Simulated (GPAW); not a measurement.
# Zr L₃ ELNES/XANES of ZrO2 (P4_2/nmc) from DFT, part 4 of 4

How does the Zr L₃ edge of ZrO2 (P4_2/nmc) move when the bonds are compressed or stretched?

GPAW 26.7.0; X-ray absorption from dipole matrix elements to empty bands, plane-wave PAW PBE.

So far. Step 10 (Spectrum with FCH, Zr atom 1): The scaled spectrum changes by 7 % r.m.s. The highest intensity below 24 eV stays at 2.2 eV.

## 12. Spectrum with FCH, Zr atom 1

Shorter bonds are expected to push antibonding states and scattering resonances up, and longer ones down; the cell is scaled to test that.

Changed against the first core-hole run: volume scale from 1 to 1.06.

xas.py

```python
import numpy as np
from ase import Atoms
from ase.parallel import parprint, paropen
from gpaw import GPAW, PW, FermiDirac, Mixer, MixerDif, setup_paths
from gpaw.test import gen
setup_paths.insert(0, '.')
gen('Zr', name='fch2p', xcname='PBE', corehole=(2, 1, 1), write_xml=True)
from gpaw.mpi import world
world.barrier()

atoms = Atoms('Zr4O8',
    cell=[[-3.66662967, 3.66662967, 0],
     [-3.66662967, -3.66662967, 0],
     [3.66662967, 0, 5.27853558]],
    scaled_positions=[[0.25, 0.75, 0.5],
     [0.75, 0.25, 0.5],
     [0, 0, 0],
     [0.5, 0.5, 0],
     [0.1485, 0.1485, 0.797],
     [0.6485, 0.6485, 0.797],
     [0.8985, 0.8985, 0.297],
     [0.3985, 0.3985, 0.297],
     [0.6015, 0.1015, 0.703],
     [0.1015, 0.6015, 0.703],
     [0.3515, 0.8515, 0.203],
     [0.8515, 0.3515, 0.203]],
    pbc=True)
atoms.calc = calc = GPAW(legacy_gpaw=True, mode=PW(500, force_complex_dtype=True), xc='PBE', setups={0: 'fch2p'},
    kpts={'size': (4, 4, 4), 'gamma': True}, occupations=FermiDirac(0.02),
    charge=0, mixer=Mixer(0.1, 5, 50), maxiter=150,
    convergence={'density': 0.0001, 'eigenstates': 1e-6}, txt='scf.txt')
energy = atoms.get_potential_energy() + calc.get_reference_energy()
ef = calc.get_fermi_level()
out = dict(energy=energy, fermi=ef, forces=atoms.get_forces().tolist())
parprint(f'all-electron energy {energy:.4f} eV, Fermi level {ef:.4f} eV')
ev = np.array([[calc.get_eigenvalues(k, s) for k in range(len(calc.get_ibz_k_points()))] for s in range(calc.get_number_of_spins())])
out['homo'], out['lumo'], out['counts'] = ev[ev < ef].max(), ev[ev > ef].min(), sorted(set((ev < ef).sum((0, 2)).tolist()))
out['filled'] = (ev[:, 0] < ef).sum(1).tolist()

from ase.units import Ha
from gpaw.xas import dipole_matrix_elements
nb = int(calc.get_number_of_electrons() / 2) + 107
top, nb = nb, nb + 8 + nb // 12
nscf = calc.fixed_density(kpts={'size': (5, 5, 5), 'gamma': True}, nbands=nb,
    convergence={'bands': top, 'eigenstates': 5e-3}, maxiter=60, txt='nscf.txt')
cell = atoms.cell.array
ops = [cell.T @ U.T @ np.linalg.inv(cell.T) for U in nscf.wfs.kd.symmetry.op_scc]
filled = [48]  # bands filled in the ground state, by spin
E = np.arange(-6, 34, 0.1)
fwhm = np.interp(E, [4, 25], [1.57, 3.5])
Y, X, zero, highest = 0, 0, 1e9, 1e9
for spin in range(nscf.get_number_of_spins()):
    wfs = nscf.wfs
    mine = wfs.bd.get_slice()  # this rank's bands
    A = dipole_matrix_elements(wfs.setups[0])
    eps = np.zeros((wfs.kd.nibzkpts, nb))
    d = np.zeros((3, A.shape[1], wfs.kd.nibzkpts, nb), complex)
    for kpt in wfs.kpt_u:
        if kpt.s == spin and 0 in kpt.P_ani:
            eps[kpt.k, mine] = kpt.eps_n * Ha
            d[:, :, kpt.k, mine] = (kpt.weight * wfs.nspins / 2) ** 0.5 * np.inner(A, kpt.P_ani[0])
    world.sum(eps)
    world.sum(d)
    T = np.einsum('amkn,bmkn->abkn', d, d.conj()).real
    T = sum(np.einsum('ai,ijkn,bj->abkn', R, T, R) for R in ops) / len(ops)
    empty = np.ones_like(eps, bool) & (np.arange(nb) >= filled[spin])
    zero, highest = min(zero, eps[empty].min()), min(highest, eps[:, top - 1].min())
    lines = [(eps, T, empty)] if spin == 0 else lines + [(eps, T, empty)]
for eps, T, empty in lines:
    f = np.einsum('aakn->akn', T).reshape(3, -1)
    x = eps.ravel() - zero
    w = np.interp(x, E, fwhm) / 2.35482
    g = np.exp(-0.5 * ((E[:, None] - x) / w) ** 2) / (w * (2 * np.pi) ** 0.5)
    Y = Y + (f * empty.ravel()) @ g.T
    X = X + (f * ~empty.ravel()) @ g.T
out.update(E=E.round(2).tolist(), xas=Y.tolist(), xes=X.tolist(), zero=zero, valid=highest - zero, nk=len(eps), nb=nb)
for i in range(0, len(E), 10):
    parprint(f'{E[i]:7.2f}', *(f'{v:10.3e}' for v in Y[:, i]))
import json
with paropen('out.json', 'w') as f:
    json.dump(out, f)
```

The run is started by

```console
$ OMP_NUM_THREADS=1 mpirun -n 4 gpaw python xas.py
```

Numbers of over 12 decimals in the logs are rounded to 6 here.

The log of the run:

```text
Input parameters:
  convergence: {density: 0.0001,
                eigenstates: 1e-06}
  kpts: {gamma: True,
         size: (4, 4, 4)}
  maxiter: 150
  mixer: {backend: pulay,
          beta: 0.1,
          method: separate,
          nmaxold: 5,
          weight: 50}
  mode: {ecut: 500.0,
         force_complex_dtype: True,
         name: pw}
  occupations: {fixmagmom: False,
                name: fermi-dirac,
[...]
warnings.warn('Using symmetrized grid: ({},{},{}).\n'.format(*N_c))
<dir> UserWarning: Using symmetrized grid: (35,35,35).

  warnings.warn('Using symmetrized grid: ({},{},{}).\n'.format(*N_c))
<dir> UserWarning: Using symmetrized grid: (35,35,35).

  warnings.warn('Using symmetrized grid: ({},{},{}).\n'.format(*N_c))
all-electron energy -405775.1193 eV, Fermi level 7.3308 eV
[...]
32.00  1.001e-05  1.001e-05  9.937e-06
  33.00  1.006e-05  1.006e-05  1.018e-05
[key lines of the parts left out:]
Converged after 16 iterations.
Dipole moment: (-0.000000, 0.009293, -0.000000) |e|*Ang
Free energy:   -126.169895
Fermi level: 7.33077
```

Run time: 2.1 min. Hardware: 4 MPI ranks of Arm Neoverse V2, shared host; peak memory 0.44 GiB; 8.3 min of CPU time.

| E (eV) | first run | this run |
| --- | --- | --- |
| -2.0 | 0.01 | 0.02 |
| -1.0 | 0.67 | 0.73 |
| 0.0 | 3.79 | 3.96 |
| 1.0 | 3.67 | 4.16 |
| 2.0 | 4.48 | 4.99 |
| 3.0 | 3.73 | 3.16 |
| 4.0 | 1.31 | 0.90 |
| 5.0 | 0.52 | 0.53 |
| 6.0 | 0.44 | 0.35 |
| 7.0 | 0.23 | 0.15 |
| 8.0 | 0.13 | 0.11 |
| 9.0 | 0.15 | 0.15 |
| 10.0 | 0.17 | 0.18 |
| 11.0 | 0.18 | 0.20 |
| 12.0 | 0.19 | 0.20 |
| 13.0 | 0.20 | 0.19 |
| 14.0 | 0.22 | 0.23 |
| 15.0 | 0.28 | 0.32 |
| 16.0 | 0.39 | 0.45 |
| 17.0 | 0.51 | 0.54 |
| 18.0 | 0.55 | 0.53 |
| 19.0 | 0.50 | 0.47 |
| 20.0 | 0.44 | 0.42 |
| 21.0 | 0.40 | 0.40 |
| 22.0 | 0.39 | 0.39 |
| 23.0 | 0.39 | 0.39 |
| 24.0 | 0.38 | 0.38 |
| 25.0 | 0.36 | 0.37 |
| 26.0 | 0.35 | 0.37 |
| 27.0 | 0.36 | 0.41 |
| 28.0 | 0.40 | 0.47 |
| 29.0 | 0.47 | 0.53 |
| 30.0 | 0.52 | 0.54 |
| 31.0 | 0.53 | 0.53 |
| 32.0 | 0.51 | 0.51 |

The scaled spectrum changes by 13 % r.m.s. The highest intensity below 24 eV goes from 2.2 eV (4.62) to 2.0 eV (4.99).

The photon energy of the zero moves by +0.19 eV.

## 13. The volumes side by side

| volume | nearest distance (Å) | shift of the zero (eV) | maximum 1 (eV above own zero) | maximum 2 (eV above own zero) | maximum 3 (eV above own zero) |
| --- | --- | --- | --- | --- | --- |
| 0.94 | 2.040 | -0.23 | 0.4 | 2.6 | 18.4 |
| 0.97 | 2.062 | -0.11 | 0.4 | 2.4 | 18.2 |
| 1 | 2.083 | +0.00 | 0.4 | 2.2 | 17.8 |
| 1.03 | 2.103 | +0.10 | 0.4 | 2.2 | 17.6 |
| 1.06 | 2.123 | +0.19 | 0.4 | 2.0 | 17.4 |

The curves, each shifted by its zero's change so that they share one photon-energy axis, counted from the zero at V × 1:

| E (eV) | V × 0.94 | V × 0.97 | V × 1 | V × 1.03 | V × 1.06 |
| --- | --- | --- | --- | --- | --- |
| -2.0 | 0.04 | 0.02 | 0.01 | 0.01 | 0.01 |
| -1.0 | 1.12 | 0.88 | 0.67 | 0.54 | 0.42 |
| 0.0 | 4.03 | 3.92 | 3.79 | 3.56 | 3.36 |
| 1.0 | 3.07 | 3.39 | 3.67 | 3.99 | 4.27 |
| 2.0 | 4.05 | 4.26 | 4.48 | 4.67 | 4.88 |
| 3.0 | 3.76 | 3.73 | 3.73 | 3.71 | 3.70 |
| 4.0 | 1.48 | 1.40 | 1.31 | 1.26 | 1.18 |
| 5.0 | 0.51 | 0.51 | 0.52 | 0.53 | 0.53 |
| 6.0 | 0.48 | 0.46 | 0.44 | 0.42 | 0.40 |
| 7.0 | 0.28 | 0.25 | 0.23 | 0.20 | 0.18 |
| 8.0 | 0.17 | 0.15 | 0.13 | 0.12 | 0.11 |
| 9.0 | 0.16 | 0.15 | 0.15 | 0.14 | 0.14 |
| 10.0 | 0.17 | 0.17 | 0.17 | 0.17 | 0.18 |
| 11.0 | 0.16 | 0.17 | 0.18 | 0.19 | 0.20 |
| 12.0 | 0.18 | 0.19 | 0.19 | 0.20 | 0.20 |
| 13.0 | 0.20 | 0.20 | 0.20 | 0.19 | 0.19 |
| 14.0 | 0.22 | 0.22 | 0.22 | 0.22 | 0.22 |
| 15.0 | 0.28 | 0.28 | 0.28 | 0.29 | 0.30 |
| 16.0 | 0.37 | 0.38 | 0.39 | 0.41 | 0.42 |
| 17.0 | 0.48 | 0.50 | 0.51 | 0.52 | 0.53 |
| 18.0 | 0.55 | 0.55 | 0.55 | 0.55 | 0.54 |
| 19.0 | 0.52 | 0.51 | 0.50 | 0.49 | 0.48 |
| 20.0 | 0.45 | 0.44 | 0.44 | 0.43 | 0.43 |
| 21.0 | 0.41 | 0.41 | 0.40 | 0.40 | 0.40 |
| 22.0 | 0.39 | 0.39 | 0.39 | 0.39 | 0.40 |
| 23.0 | 0.39 | 0.39 | 0.39 | 0.39 | 0.39 |
| 24.0 | 0.38 | 0.38 | 0.38 | 0.38 | 0.38 |
| 25.0 | 0.36 | 0.36 | 0.36 | 0.36 | 0.37 |
| 26.0 | 0.35 | 0.35 | 0.35 | 0.36 | 0.37 |
| 27.0 | 0.34 | 0.35 | 0.36 | 0.38 | 0.40 |
| 28.0 | 0.36 | 0.38 | 0.40 | 0.43 | 0.46 |
| 29.0 | 0.40 | 0.44 | 0.47 | 0.50 | 0.52 |
| 30.0 | 0.47 | 0.49 | 0.52 | 0.53 | 0.54 |
| 31.0 | 0.51 | 0.52 | 0.53 | 0.53 | 0.53 |
| 32.0 | 0.51 | 0.51 | 0.51 | 0.51 | 0.51 |

## 14. Summary of results

```yaml
absorber_and_edge: Zr L₃, atom 1 of the ground-state input (counted from 1)
surroundings: 4 O at 2.08 Å and 4 O at 2.37 Å (distorted cubic, site symmetry -4m2)
highest_intensity_below_24_ev: 2.2 eV above the zero, height 4.62
```

From V × 0.94 to V × 1.06 the nearest distance grows by 0.083 Å and the zero moves by +0.42 eV. Above their own zero, the maxima move from 0.4 to 0.4 eV, from 2.6 to 2.0 eV and from 18.4 to 17.4 eV. The one highest in energy moves most, in the direction that the rule ΔE·R² ≈ constant for scattering resonances gives. The Zr L₃ edge of atom 1, with 4 O at 2.08 Å and 4 O at 2.37 Å (distorted cubic, site symmetry -4m2), has its highest intensity of the first 24 eV at 2.2 eV above the zero, 4.6 times the mean level of the first 20 eV (Gaussian full width 1.57 eV up to 4 eV, rising linearly to 3.5 eV at 25 eV). At the Zr L₃ edge of atom 1 polarisation matters most near 3.2 eV, where the curves differ by 0.9 on this scale. Only the L₃ part is meant: spin–orbit coupling of the core level isn't computed and the L₂ copy isn't added. The script folds with a Gaussian, whereas the core hole's own line is a Lorentzian, so the onset is too steep and the first peak too high. The holes are only 5.1 Å apart, so the shape is probably not converged with cell size; no larger cell was run here. The mesh is coarse (0.28 Å⁻¹ between points), so small maxima may be mesh ripples. The structure is a published determination, not relaxed.

[Banner, clock and machine lines of the logs are left out without a mark of their own.]

[Logs are printed without paths, hosts, clocks, repeated set-up lines and the standing remarks that a program may print on its own settings, such as how far it seeks lower states.]

[Hosts, paths, dates, database ids (printed as entryN), source tags and the programs' standing remarks are cut or masked in the printed files.]

[Lists of maxima count a maximum above −3 eV only where it reaches 4 % of the highest in the window and stands out from its surroundings by 2 % of it (1.5 % where it reaches 55 %); shoulders and weaker maxima are passed over, and of the rest the first, up to two pre-edge ones and the few strongest are named.]
